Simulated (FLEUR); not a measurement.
# Magnetic state of CoTe from several starts

Does CoTe prefer parallel or opposed moments?

Method: PBEsol with U = 3.5 eV on Co d; all-electron FLAPW, Dirac cores, scalar-relativistic bands, in FLEUR MaX-R8.1.

The database entry behind the starting cell differs from later determinations by our own check (0.1 to 0.3 % short, probably kX units), so it need not match the best structure at ambient conditions.

## (1) Set-up

Symmetry: P6_3/mmc, No. 194, hexagonal system. The conventional cell has a = 3.886 Å, b = 3.886 Å, c = 5.360 Å, α = 90.00°, β = 90.00°, γ = 120.00°. Nearest to Co lie 6 Te at 2.61 Å and 2 Co at 2.68 Å. Nearest to Te lie 6 Co at 2.61 Å. Farther neighbours and most contacts between anions are not listed.

## (2) Order 1, typed as ferro ++

The parallel start is the test of whether parallel moments hold. A Hubbard U acts on the open shell, since semilocal functionals spread its electrons too much.

inpgen writes inp.xml from crystal.txt; cutoffs, mixing, functional, smearing and local orbitals are then set in the file. The k list default-1 (kpts.xml, not shown) is a Γ-centred 6×6×6 mesh; where the ranks do not divide the number of points, some are split in two of half the weight.

Input file inp.xml:

```
<?xml version="1.0" encoding="UTF-8" standalone="no"?>
<fleurInput fleurInputVersion="0.39">
   <comment>
      CoTe
   </comment>
   <calculationSetup>
      <cutoffs Kmax="3.6" Gmax="10.8" GmaxXC="10.8" numbands="0"/>
      <scfLoop itmax="130" minDistance="0.0001" maxIterBroyd="15" imix="Anderson" alpha="0.05" precondParam="0.0" spinf="2.0" sdNocoIR="T"/>
      <coreElectrons ctail="T" frcor="F" kcrel="0" coretail_lmax="0"/>
      <xcFunctional name="PBEs" relativisticCorrections="F"/>
      <magnetism jspins="2"/>
      <soc l_soc="F" theta="0.0" phi="0.0" spav="F"/>
      <expertModes spex="0" secvar="F"/>
      <geometryOptimization l_f="F" forcealpha="1.0" forcemix="BFGS" epsdisp="0.00001" epsforce="0.00001"/>
      <ldaU l_linMix="F" mixParam="0.05" spinf="1.0"/>
   </calculationSetup>
   <cell>
      <bzIntegration valenceElectrons="66.0" mode="hist" fermiSmearingEnergy="0.00293995">
         <kPointListSelection listName="default-1"/>
         <xi:include xmlns:xi="http://www.w3.org/2001/XInclude" href="kpts.xml"> </xi:include>
      </bzIntegration>
      <xi:include xmlns:xi="http://www.w3.org/2001/XInclude" href="sym.xml"> </xi:include>
      <bulkLattice scale="1.0">
         <bravaisMatrix>
            <row-1>    7.3434757201955998     0.0000000000000000     0.0000000000000000</row-1>
            <row-2>   -3.6717378600977999     6.3596365257516565     0.0000000000000000</row-2>
            <row-3>    0.0000000000000000     0.0000000000000000    10.1289320278560009</row-3>
         </bravaisMatrix>
      </bulkLattice>
   </cell>
   <atomSpecies>
      <species name="Cobalt (Co3.000" element="Co" atomicNumber="27">
         <mtSphere radius="2.41" gridPoints="797" logIncrement="0.015"/>
         <atomicCutoffs lmax="10" lnonsphr="8"/>
         <electronConfig flipSpins="F">
            <coreConfig>(1s1/2) (2s1/2) (2p1/2) (2p3/2)</coreConfig>
            <valenceConfig>(3s1/2) (3p1/2) (3p3/2) (4s1/2) (3d3/2) (3d5/2)</valenceConfig>
            <stateOccupation state="(3d3/2)" spinUp="2.0" spinDown="0.8"/>
            <stateOccupation state="(3d5/2)" spinUp="3.0" spinDown="1.2"/>
         </electronConfig>
         <energyParameters s="4" p="4" d="3" f="4"/>
         <ldaU l="2" U="3.5" J="0.0" l_amf="F"/>
         <lo type="SCLO" l="0" n="3" eDeriv="0"/>
         <lo type="SCLO" l="1" n="3" eDeriv="0"/>
      </species>
      <species name="Tellurium (Te)" element="Te" atomicNumber="52">
         <mtSphere radius="2.41" gridPoints="797" logIncrement="0.016"/>
         <atomicCutoffs lmax="10" lnonsphr="8"/>
         <electronConfig flipSpins="F">
            <coreConfig>(1s1/2) (2s1/2) (2p1/2) (2p3/2) (3s1/2) (3p1/2) (3p3/2) (4s1/2) (3d3/2) (3d5/2) (4p1/2) (4p3/2)</coreConfig>
            <valenceConfig>(5s1/2) (4d3/2) (4d5/2) (5p1/2) (5p3/2)</valenceConfig>
            <stateOccupation state="(5p1/2)" spinUp="0.666667" spinDown="0.666667"/>
            <stateOccupation state="(5p3/2)" spinUp="1.333333" spinDown="1.333333"/>
         </electronConfig>
         <energyParameters s="5" p="5" d="5" f="4"/>
         <lo type="SCLO" l="2" n="4" eDeriv="0"/>
      </species>
   </atomSpecies>
   <atomGroups>
      <atomGroup species="Cobalt (Co3.000">
         <relPos label="                   1">.0000000000 .0000000000 .0000000000</relPos>
         <relPos label="                   2">.0000000000 .0000000000 1.000/2.000</relPos>
         <force calculate="T" relaxXYZ="TTT"/>
      </atomGroup>
      <atomGroup species="Tellurium (Te)">
         <relPos label="                   3">1.000/3.000 -1.000/3.000 1.000/4.000</relPos>
         <relPos label="                   4">-1.000/3.000 1.000/3.000 -1.000/4.000</relPos>
         <force calculate="T" relaxXYZ="TTT"/>
      </atomGroup>
   </atomGroups>
   <output dos="F" band="F" slice="F">
      <bandDOS minEnergy="-.5*Htr" maxEnergy="0.5*Htr" sigma="0.015" storeEVData="T"/>
      <plotting iplot="0" polar="F">
         <plot TwoD="T" vec1="  1.0  0.0  0.0" vec2="  0.0  1.0  0.0" vec3="  0.0  0.0  1.0" zero="  0.0  0.0  0.0" file="plot"/>
      </plotting>
      <moessbauerParams electricFieldGradient="F" isomerShift="F" coreHyperfine="F" valenceHyperfine="F"/>
   </output>
</fleurInput>
```

Input file crystal.txt:

```
CoTe
&input film=F cartesian=F /
3.88600000000  0.00000000000  0.00000000000
-1.94300000000  3.36537471910  0.00000000000
0.00000000000  0.00000000000  5.36000000000
1.8897261246
1.0 1.0 1.0

4
27 0.00000000000  0.00000000000  0.00000000000 : 3.000
27 0.00000000000  0.00000000000  0.50000000000 : 3.000
52 0.33333333333  0.66666666667  0.25000000000
52 0.66666666667  0.33333333333  0.75000000000

&kpt div1=6 div2=6 div3=6 gamma=T /
```

On the command line:

```
OMP_NUM_THREADS=1 inpgen -f crystal.txt > inpgen.log  # inp.xml is then edited as shown
OMP_NUM_THREADS=1 mpirun -n 4 fleur_MPI > fleur.log
```

The log of the run:

```text
Welcome to FLEUR        (www.flapw.de)
      MaX-Release 8.1          (www.max-centre.eu)

 ========== k-point set info ==========
 Selected k-point list: default-1
 k-point list type: mesh
 6 x 6 x 6
 Number of k points: 28

 ------------Calculation Setup---------------------------
 Number of MPI-tasks      :            4
 Number of PE/node        :            4
 Number of OMP-threads    :            1
 k-points in parallel     :            4
 pe's per k-point         :            1
 No of k-point loops      :            7
 Eigenvalue solver        :       lapack
 Number of basis functions:          428
 Approximate size of matrices (H+S) per k-point:         0.003 GB
 --------------------------------------------------------
 no density matrix found ... skipping LDA+U
 Reset of history
 Iteration:     1   Distance:      41.92144899 me/bohr^3
 Iteration:     2   Distance:      37.94230778 me/bohr^3
 Iteration:     3   Distance:      32.33068346 me/bohr^3
 Iteration:     4   Distance:      25.90854561 me/bohr^3
 Iteration:     5   Distance:      17.58144926 me/bohr^3
 Iteration:     6   Distance:       8.03418384 me/bohr^3
 Iteration:     7   Distance:       3.95162834 me/bohr^3
 Iteration:     8   Distance:       2.70300255 me/bohr^3
 Iteration:     9   Distance:       3.01350157 me/bohr^3
 Iteration:    10   Distance:       1.37513347 me/bohr^3
[... 17 iterations left out ...]
 Iteration:    28   Distance:       0.00903994 me/bohr^3
 Iteration:    29   Distance:       0.01276171 me/bohr^3
 Iteration:    30   Distance:       0.00139741 me/bohr^3
 Iteration:    31   Distance:       0.00135398 me/bohr^3
 Iteration:    32   Distance:       0.00117502 me/bohr^3
 Iteration:    33   Distance:       0.00079757 me/bohr^3
 Iteration:    34   Distance:       0.00043669 me/bohr^3
 Iteration:    35   Distance:       0.00016929 me/bohr^3
 Iteration:    36   Distance:       0.00016833 me/bohr^3
 Iteration:    37   Distance:       0.00004144 me/bohr^3

 ********************************************************************
 Run finished successfully
 Stop message:
   all done
 ********************************************************************

--- out.xml (last complete iteration) ---
<iteration numberForCurrentRun="   37" overallNumber="   37">
         [... left out ...]
         <bandgap value="0.0020069848" units="eV"/>
         <sumValenceSingleParticleEnergies value="-46.6366753721" units="Htr"/>
         <FermiEnergy value="0.3719783464" units="Htr"/>
         <valenceDensity>
            <mtCharges spin="1">
               <mtCharge atomType="1" total="8.8976385" s="1.2025935" p="3.2269362" d="4.4511662" f="0.0137906"/>
               <mtCharge atomType="2" total="6.6647975" s="0.6972179" p="0.9233899" d="5.0254978" f="0.0152254"/>
            </mtCharges>
            <mtCharges spin="2">
               <mtCharge atomType="1" total="7.4944143" s="1.1903018" p="3.2194780" d="3.0664063" f="0.0149918"/>
               <mtCharge atomType="2" total="6.8036112" s="0.6779013" p="1.0903405" d="5.0194971" f="0.0129223"/>
            </mtCharges>
            <spinDependentCharge spin="1" total="34.1936297" interstitial="3.0687576" mtSpheres="31.1248721"/>
            <spinDependentCharge spin="2" total="31.8063703" interstitial="3.2103193" mtSpheres="28.5960510"/>
            <totalCharge value="66.0000000000"/>
         </valenceDensity>
         [... left out ...]
         <allElectronCharges>
            <spinDependentCharge spin="1" total="80.1936297" interstitial="3.0698712" mtSpheres="77.1237585"/>
            <spinDependentCharge spin="2" total="77.8063703" interstitial="3.2114415" mtSpheres="74.5949288"/>
            <totalCharge value="157.9999999800"/>
         </allElectronCharges>
         <magneticMomentsInMTSpheres units="muBohr">
            <globalMagMoment atomType="1" vec="0.00000   0.00000   1.40322"/>
            <localMagMoment atomType="1" vec="0.00000   0.00000   1.40322"/>
            <globalMagMoment atomType="2" vec="0.00000   0.00000  -0.13881"/>
            <localMagMoment atomType="2" vec="0.00000   0.00000  -0.13881"/>
         </magneticMomentsInMTSpheres>
         <moessbauerParams unitsHFF="kG" unitsIS="e/bohr^3" unitsEFG="Htr/bohr^2">
         </moessbauerParams>
         <totalEnergy value="   -16372.3853917296" units="Htr">
            <sumOfEigenvalues value="    -9838.8228422643">
               <coreElectrons value="-9792.1861668922"/>
               <valenceElectrons value="-46.6366753721"/>
            </sumOfEigenvalues>
            <densityCoulombPotentialIntegral value="-26423.7746269666"/>
            <densityEffectivePotentialIntegral value="-27033.0050933708"/>
            <chargeDenXCDenIntegral value="-463.7289975201"/>
            <FockExchangeEnergyValence value="0.0000000000"/>
            <FockExchangeEnergyCore value="0.0000000000"/>
            <atomTypeDependentContributions atomType="1">
               <electronNucleiInteractionDifferentMTs value="3340.4142884856"/>
               <MadelungTerm value="-16.2662749607"/>
            </atomTypeDependentContributions>
            <atomTypeDependentContributions atomType="2">
               <electronNucleiInteractionDifferentMTs value="16467.6018092159"/>
               <MadelungTerm value="-67.4883021195"/>
            </atomTypeDependentContributions>
            <dftUCorrection value="-0.8193429489"/>
            <tkbTimesEntropy value="0.0012971123"/>
            <freeEnergy value="-16372.3866888419"/>
            <extrapolationTo0K value="-16372.3860402857"/>
         </totalEnergy>
         <ldaUDensityMatrix>
            <densityMatrixFor spin="1" atomType="1" uIndex="1" l="2" U="3.50000000" J="0.00000000">
               (+0.88814,+0.00000) (+0.00000,+0.00000) (+0.00000,+0.00000) (+0.00000,-0.01835) (+0.00000,+0.00000)
               (+0.00000,+0.00000) (+0.89286,+0.00000) (+0.00000,+0.00000) (+0.00000,+0.00000) (+0.00000,+0.01835)
               (+0.00000,+0.00000) (+0.00000,+0.00000) (+0.88916,+0.00000) (+0.00000,+0.00000) (+0.00000,+0.00000)
               (+0.00000,+0.01835) (+0.00000,+0.00000) (+0.00000,+0.00000) (+0.89286,+0.00000) (+0.00000,+0.00000)
               (+0.00000,+0.00000) (+0.00000,-0.01835) (+0.00000,+0.00000) (+0.00000,+0.00000) (+0.88814,+0.00000)
            </densityMatrixFor>
            <densityMatrixFor spin="2" atomType="1" uIndex="1" l="2" U="3.50000000" J="0.00000000">
               (+0.66880,+0.00000) (+0.00000,+0.00000) (+0.00000,+0.00000) (+0.00000,-0.31368) (+0.00000,+0.00000)
               (+0.00000,+0.00000) (+0.43381,+0.00000) (+0.00000,+0.00000) (+0.00000,+0.00000) (+0.00000,+0.31368)
               (+0.00000,+0.00000) (+0.00000,+0.00000) (+0.86118,+0.00000) (+0.00000,+0.00000) (+0.00000,+0.00000)
               (+0.00000,+0.31368) (+0.00000,+0.00000) (+0.00000,+0.00000) (+0.43381,+0.00000) (+0.00000,+0.00000)
               (+0.00000,+0.00000) (+0.00000,-0.31368) (+0.00000,+0.00000) (+0.00000,+0.00000) (+0.66880,+0.00000)
            </densityMatrixFor>
         </ldaUDensityMatrix>
         <ldaUDensityMatrixConvergence>
            <distance spin="1" distance="0.000002"/>
            <distance spin="2" distance="0.000001"/>
         </ldaUDensityMatrixConvergence>
         <densityConvergence units="me/bohr^3">
            <chargeDensity spin="1" distance="0.0000287672"/>
            <chargeDensity spin="2" distance="0.0000264730"/>
            <overallChargeDensity distance="0.0000414441"/>
            <spinDensity distance="0.0000365942"/>
         </densityConvergence>
      </iteration>
```

Run time: 59 s. Hardware: 4 MPI ranks of Intel Xeon 6975P-C (Granite Rapids), shared host; peak memory 0.3 GiB.

Spin moment in the muffin-tin sphere by atom:

| atom | spin moment in the muffin-tin sphere (μB) |
| --- | --- |
| Co1 | 1.40 |
| Co2 | 1.40 |
| Te3 | -0.14 |
| Te4 | -0.14 |

Numbers from this step:

- free energy: -445515.3380 eV
- program's band gap on this mesh (in a metal only a level spacing): 0.002007 eV
- magnetization: 2.387 μB
- final state: ferromagnetic, with opposed induced moments

After 37 cycles the largest moment stands at 1.40 μB.

[end of part 1 of 2]

[Logs and program files are shortened in this print: banners, set-up blocks, solver, clock and traceback lines can be left out without a mark of their own.]

[Logs are printed without paths, hosts, clocks, repeated set-up lines and the standing remarks that a program may print on its own settings, such as how far it seeks lower states.]

[Hosts, paths, dates, database ids (printed as entryN), source tags and the programs' standing remarks are cut or masked in the printed files.]

[Where a cell is said to come from a database of computed structures, the database is the Materials Project.]
